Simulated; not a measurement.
# A breaking trace: apex to apex contact, between Au (111) faces with pyramids, part 5 of 6

Wanted: the geometry, energy and conductance at each step of a pull.

The experiment to be reproduced. At 4.2 K the conductance histogram of gold contacts is dominated by one sharp peak at 1 G0 (Thijssen et al., Phys. Rev. Lett. (2006), arXiv:cond-mat/0509376).

DFT PBE, plane waves, PAW; relaxation of a junction, electrodes held but for their tips (the session's first sound run).

So far, conductance of the junction (G₀): step 3 (the open system, displacement -1 Å) 1.09; step 5 (displacement -0.7 Å) 1.03; step 7 (displacement -0.4 Å) 0.993; step 9 (displacement -0.1 Å) 0.969.

### 11. Transmission between the leads, displacement 0.3 Å

This step: DFT PBE, plane waves, PAW; transmission of a junction between electrodes.

The transmission is computed for this geometry in the same way.

input.yaml reads:

```yaml
crystal:
  lattice:
    - [8.8246926292, 0.0, 0.0]
    - [4.4123463146, 7.6424079975, 0.0]
    - [0.0, 0.0, 24.2271530704]
  atoms:
    - { symbol: Au, position: [0.722222222, 0.722222222, -2.0e-10] }
    - { symbol: Au, position: [0.722222222, 0.055555556, -2.0e-10] }
    - { symbol: Au, position: [0.722222222, 0.388888889, -2.0e-10] }
    - { symbol: Au, position: [0.055555556, 0.722222222, -2.0e-10] }
    - { symbol: Au, position: [0.0555555557, 0.0555555557, -2.0e-10] }
    - { symbol: Au, position: [0.0555555557, 0.3888888887, -2.0e-10] }
    - { symbol: Au, position: [0.388888889, 0.722222222, -2.0e-10] }
    - { symbol: Au, position: [0.3888888887, 0.0555555557, -2.0e-10] }
    - { symbol: Au, position: [0.388888889, 0.388888889, -2.0e-10] }
    - { symbol: Au, position: [0.8333333333, 0.8333333333, 0.0991357548] }
    - { symbol: Au, position: [0.833333333, 0.166666667, 0.0991357548] }
    - { symbol: Au, position: [0.833333333, 0.5, 0.0991357548] }
    - { symbol: Au, position: [0.166666667, 0.833333333, 0.0991357548] }
    - { symbol: Au, position: [0.1666666667, 0.1666666667, 0.0991357548] }
    - { symbol: Au, position: [0.166666667, 0.5, 0.0991357548] }
    - { symbol: Au, position: [0.5, 0.833333333, 0.0991357548] }
    - { symbol: Au, position: [0.5, 0.166666667, 0.0991357548] }
    - { symbol: Au, position: [0.5, 0.5, 0.0991357548] }
    - { symbol: Au, position: [0.9444444443, 0.9444444443, 0.1982715103] }
    - { symbol: Au, position: [0.944444444, 0.277777778, 0.1982715103] }
    - { symbol: Au, position: [0.9444444443, 0.6111111113, 0.1982715103] }
    - { symbol: Au, position: [0.277777778, 0.944444444, 0.1982715103] }
    - { symbol: Au, position: [0.277777778, 0.277777778, 0.1982715103] }
    - { symbol: Au, position: [0.277777778, 0.611111111, 0.1982715103] }
    - { symbol: Au, position: [0.6111111113, 0.9444444443, 0.1982715103] }
    - { symbol: Au, position: [0.611111111, 0.277777778, 0.1982715103] }
    - { symbol: Au, position: [0.611111111, 0.611111111, 0.1982715103] }
    - { symbol: Au, position: [0.3927232563, 0.3927232563, 0.2931133107] }
    - { symbol: Au, position: [0.7145534874, 0.3927232563, 0.2931133107] }
    - { symbol: Au, position: [0.3927232563, 0.7145534874, 0.2931133107] }
    - { symbol: Au, position: [0.5, 0.5, 0.3910588948] }
    - { symbol: Au, position: [0.5, 0.5, 0.5098053499] }
    - { symbol: Au, position: [0.6072767437, 0.6072767437, 0.6077509339] }
    - { symbol: Au, position: [0.2854465126, 0.6072767437, 0.6077509339] }
    - { symbol: Au, position: [0.6072767437, 0.2854465126, 0.6077509339] }
    - { symbol: Au, position: [0.388888889, 0.388888889, 0.7025927343] }
    - { symbol: Au, position: [0.388888889, 0.722222222, 0.7025927343] }
    - { symbol: Au, position: [0.3888888887, 0.0555555557, 0.7025927343] }
    - { symbol: Au, position: [0.722222222, 0.388888889, 0.7025927343] }
    - { symbol: Au, position: [0.722222222, 0.722222222, 0.7025927343] }
    - { symbol: Au, position: [0.722222222, 0.055555556, 0.7025927343] }
    - { symbol: Au, position: [0.0555555557, 0.3888888887, 0.7025927343] }
    - { symbol: Au, position: [0.055555556, 0.722222222, 0.7025927343] }
    - { symbol: Au, position: [0.0555555557, 0.0555555557, 0.7025927343] }
    - { symbol: Au, position: [0.5, 0.5, 0.8017284898] }
    - { symbol: Au, position: [0.5, 0.833333333, 0.8017284898] }
    - { symbol: Au, position: [0.5, 0.166666667, 0.8017284898] }
    - { symbol: Au, position: [0.833333333, 0.5, 0.8017284898] }
    - { symbol: Au, position: [0.8333333333, 0.8333333333, 0.8017284898] }
    - { symbol: Au, position: [0.833333333, 0.166666667, 0.8017284898] }
    - { symbol: Au, position: [0.166666667, 0.5, 0.8017284898] }
    - { symbol: Au, position: [0.166666667, 0.833333333, 0.8017284898] }
    - { symbol: Au, position: [0.1666666667, 0.1666666667, 0.8017284898] }
    - { symbol: Au, position: [0.611111111, 0.611111111, 0.9008642448] }
    - { symbol: Au, position: [0.6111111113, 0.9444444443, 0.9008642448] }
    - { symbol: Au, position: [0.611111111, 0.277777778, 0.9008642448] }
    - { symbol: Au, position: [0.9444444443, 0.6111111113, 0.9008642448] }
    - { symbol: Au, position: [0.9444444443, 0.9444444443, 0.9008642448] }
    - { symbol: Au, position: [0.944444444, 0.277777778, 0.9008642448] }
    - { symbol: Au, position: [0.277777778, 0.611111111, 0.9008642448] }
    - { symbol: Au, position: [0.277777778, 0.944444444, 0.9008642448] }
    - { symbol: Au, position: [0.277777778, 0.277777778, 0.9008642448] }
kpoints:
  mp_grid: { grid: [4, 4, 1] }
scf:
  occupations: { method: fermi_dirac, width: 0.1 }
hamiltonian:
  xc: pbe
output:
  transmission:
    leads: [[53, 0]]
    e_range: [-0.28, 0.28]
    de: 0.035
    kmesh: [4, 4]
  write_potential: true
  write_density: true
  volumetric_format: npy
```

Started as:

```console
$ dft run input.yaml --threads 8 --pin off --max-ram 20480MiB --backend cpu --events-out ev --progress --plain --runs-dir out
```

Numbers of over 12 decimals in the logs are rounded to 6 here.

Log:

```text
[...]
Crystal: 62 atoms, lattice volume = 1633.925 Å³
Basis set: ecut = 420 eV, 31899 PW (Γ)
Bands: 707, of which v1, the nominal top of the filled ones, is band 589 counted from 1 (588 counted from 0)
Symmetry: 12 space group operations
[...]
k-points: 4 of 16
[...]
--- Transmission ---
  basis      : 595 plane waves across, 38 finite elements along
  points     : 4, standing for a mesh of 4 x 4
[...]
filled         : 3.5 meV over the level at which it is neutral
    channels       : 7.687500e0 a spin
[...]
junction   : crystal 0 to crystal 0, -0.50 to 21.32 Å
    transmission   : 9.565415e-1 a spin
[...]
resistance     : 7.9775e-3 Ω µm² beyond half of each lead's own
[key lines of the parts left out:]
SCF converged after 8 iterations
Free energy (F): -815248.765952 eV
Fermi energy:    11.367175 eV
```

Wall time 16 min (8 threads of Arm Neoverse V2, shared host); peak memory 14 GiB; 1.8 h of CPU time.

Transmission, one spin against energy, zero at the Fermi level:

| energy (eV) | transmission, one spin |
| --- | --- |
| -0.280 | 0.985 |
| -0.245 | 0.978 |
| -0.210 | 0.973 |
| -0.175 | 0.970 |
| -0.140 | 0.968 |
| -0.105 | 0.964 |
| -0.070 | 0.961 |
| -0.035 | 0.959 |
| 0.000 | 0.957 |
| 0.035 | 0.953 |
| 0.070 | 0.949 |
| 0.105 | 0.942 |
| 0.140 | 0.931 |
| 0.175 | 0.912 |
| 0.210 | 0.836 |
| 0.245 | 0.939 |
| 0.280 | 0.842 |

The conductance is 0.955 G₀. The conductance is 0.99 times that of the last run that gave one. The lead's Hamiltonian steps by 31.2 meV, which the program calls too much for a lead. The largest term of the program's error estimate is 25 %, from the k-mesh.

### 12. Relaxation of the scattering region, displacement 0.7 Å

This step: DFT PBE, plane waves, PAW; relaxation of a junction, electrodes held but for their tips.

The electrodes are moved to a displacement of 0.7 Å, starting from the last relaxed geometry, with the added length put in thirds behind each tip atom and into one gap between the tips; the free atoms then relax.

The cell differs from the one that the last finished run ended in (c 24.227 → 24.627 Å).

input.yaml reads:

```yaml
crystal:
  lattice:
    - [8.8246926292, 0.0, 0.0]
    - [4.4123463146, 7.6424079975, 0.0]
    - [0.0, 0.0, 24.6271530704]
  atoms:
    - { symbol: Au, position: [0.722222222, 0.722222222, 0.0] }
    - { symbol: Au, position: [0.722222222, 0.055555556, 0.0] }
    - { symbol: Au, position: [0.722222222, 0.388888889, 0.0] }
    - { symbol: Au, position: [0.055555556, 0.722222222, 0.0] }
    - { symbol: Au, position: [0.055555556, 0.055555556, 0.0] }
    - { symbol: Au, position: [0.055555556, 0.388888889, 0.0] }
    - { symbol: Au, position: [0.388888889, 0.722222222, 0.0] }
    - { symbol: Au, position: [0.388888889, 0.055555556, 0.0] }
    - { symbol: Au, position: [0.388888889, 0.388888889, 0.0] }
    - { symbol: Au, position: [0.833333333, 0.833333333, 0.097525569] }
    - { symbol: Au, position: [0.833333333, 0.166666667, 0.097525569] }
    - { symbol: Au, position: [0.833333333, 0.5, 0.097525569] }
    - { symbol: Au, position: [0.166666667, 0.833333333, 0.097525569] }
    - { symbol: Au, position: [0.166666667, 0.166666667, 0.097525569] }
    - { symbol: Au, position: [0.166666667, 0.5, 0.097525569] }
    - { symbol: Au, position: [0.5, 0.833333333, 0.097525569] }
    - { symbol: Au, position: [0.5, 0.166666667, 0.097525569] }
    - { symbol: Au, position: [0.5, 0.5, 0.097525569] }
    - { symbol: Au, position: [0.944444444, 0.944444444, 0.195051138] }
    - { symbol: Au, position: [0.944444444, 0.277777778, 0.195051138] }
    - { symbol: Au, position: [0.944444444, 0.611111111, 0.195051138] }
    - { symbol: Au, position: [0.277777778, 0.944444444, 0.195051138] }
    - { symbol: Au, position: [0.277777778, 0.277777778, 0.195051138] }
    - { symbol: Au, position: [0.277777778, 0.611111111, 0.195051138] }
    - { symbol: Au, position: [0.611111111, 0.944444444, 0.195051138] }
    - { symbol: Au, position: [0.611111111, 0.277777778, 0.195051138] }
    - { symbol: Au, position: [0.611111111, 0.611111111, 0.195051138] }
    - { symbol: Au, position: [0.392723256, 0.392723256, 0.288352496] }
    - { symbol: Au, position: [0.714553487, 0.392723256, 0.288352496] }
    - { symbol: Au, position: [0.392723256, 0.714553487, 0.288352496] }
    - { symbol: Au, position: [0.5, 0.5, 0.390121303] }
    - { symbol: Au, position: [0.5, 0.5, 0.512353128] }
    - { symbol: Au, position: [0.607276744, 0.607276744, 0.614121935] }
    - { symbol: Au, position: [0.285446513, 0.607276744, 0.614121935] }
    - { symbol: Au, position: [0.607276744, 0.285446513, 0.614121935] }
    - { symbol: Au, position: [0.388888889, 0.388888889, 0.707423293] }
    - { symbol: Au, position: [0.388888889, 0.722222222, 0.707423293] }
    - { symbol: Au, position: [0.388888889, 0.055555556, 0.707423293] }
    - { symbol: Au, position: [0.722222222, 0.388888889, 0.707423293] }
    - { symbol: Au, position: [0.722222222, 0.722222222, 0.707423293] }
    - { symbol: Au, position: [0.722222222, 0.055555556, 0.707423293] }
    - { symbol: Au, position: [0.055555556, 0.388888889, 0.707423293] }
    - { symbol: Au, position: [0.055555556, 0.722222222, 0.707423293] }
    - { symbol: Au, position: [0.055555556, 0.055555556, 0.707423293] }
    - { symbol: Au, position: [0.5, 0.5, 0.804948862] }
    - { symbol: Au, position: [0.5, 0.833333333, 0.804948862] }
    - { symbol: Au, position: [0.5, 0.166666667, 0.804948862] }
    - { symbol: Au, position: [0.833333333, 0.5, 0.804948862] }
    - { symbol: Au, position: [0.833333333, 0.833333333, 0.804948862] }
    - { symbol: Au, position: [0.833333333, 0.166666667, 0.804948862] }
    - { symbol: Au, position: [0.166666667, 0.5, 0.804948862] }
    - { symbol: Au, position: [0.166666667, 0.833333333, 0.804948862] }
    - { symbol: Au, position: [0.166666667, 0.166666667, 0.804948862] }
    - { symbol: Au, position: [0.611111111, 0.611111111, 0.902474431] }
    - { symbol: Au, position: [0.611111111, 0.944444444, 0.902474431] }
    - { symbol: Au, position: [0.611111111, 0.277777778, 0.902474431] }
    - { symbol: Au, position: [0.944444444, 0.611111111, 0.902474431] }
    - { symbol: Au, position: [0.944444444, 0.944444444, 0.902474431] }
    - { symbol: Au, position: [0.944444444, 0.277777778, 0.902474431] }
    - { symbol: Au, position: [0.277777778, 0.611111111, 0.902474431] }
    - { symbol: Au, position: [0.277777778, 0.944444444, 0.902474431] }
    - { symbol: Au, position: [0.277777778, 0.277777778, 0.902474431] }
kpoints:
  mp_grid: { grid: [2, 2, 1] }
scf:
  occupations: { method: fermi_dirac, width: 0.1 }
hamiltonian:
  xc: pbe
relax:
  constraints:
    - { sites: [0, 1, 2, 3, 4, 5, 6, 7, 8, 9, 10, 11, 12, 13, 14, 15, 16, 17, 18, 19, 20, 21, 22, 23, 24, 25, 26, 35, 36, 37, 38, 39, 40, 41, 42, 43, 44, 45, 46, 47, 48, 49, 50, 51, 52, 53, 54, 55, 56, 57, 58, 59, 60, 61] }
  f_tol: 0.06
  max_steps: 35
basis:
  ecutwfc: "350 eV"
```

Log:

```text
[...]
Crystal: 62 atoms, lattice volume = 1660.902 Å³
Basis set: ecut = 350 eV, 24837 PW (Γ), exchange–correlation on 108×108×320 points (8 copies of the dense FFT grid, shifted against one another)
Bands: 707, of which v1, the nominal top of the filled ones, is band 589 counted from 1 (588 counted from 0)
Symmetry: 12 space group operations
[...]
k-points: 2 of 4
[...]
- { symbol: Au, position: [0.055556, 0.055556, 0.0] }
    - { symbol: Au, position: [0.055556, 0.388889, 0.0] }
    - { symbol: Au, position: [0.388889, 0.722222, 0.0] }
    - { symbol: Au, position: [0.388889, 0.055556, 0.0] }
[...]
- { symbol: Au, position: [0.944444, 0.277778, 0.902474] }
    - { symbol: Au, position: [0.277778, 0.611111111, 0.902474] }
    - { symbol: Au, position: [0.277778, 0.944444, 0.902474] }
    - { symbol: Au, position: [0.277778, 0.277778, 0.902474] }
[key lines of the parts left out:]
SCF converged after 8 iterations
Free energy (F): -815246.435793 eV
Fermi energy:    11.198195 eV
```

Wall time 1.9 min (8 threads); peak memory 6.3 GiB.

The largest force component on a free atom ends at 0.038 eV/Å, under the limit of 0.06. 

### 13. Comparing the runs

Times are for 8 threads of Arm Neoverse V2, shared host. The series side by side:

```csv
no.,displacement (Å),energy at zero smearing less the lowest (eV),time,memory (GiB)
1,-1,0.1172,67 s,5.8
2,-0.7,0,68 s,5.9
3,-0.4,0.05621,60 s,6.0
4,-0.1,0.2382,60 s,6.0
5,0.3,0.6330,38 s,6.1
6,0.7,1.022,1.9 min,6.3
```

[end of part 5 of 6]

[Logs are printed without paths, hosts, clocks, repeated set-up lines and the standing remarks that a program may print on its own settings, such as how far it seeks lower states.]

[Hosts, paths, dates, database ids (printed as entryN), source tags and the programs' standing remarks are cut or masked in the printed files.]
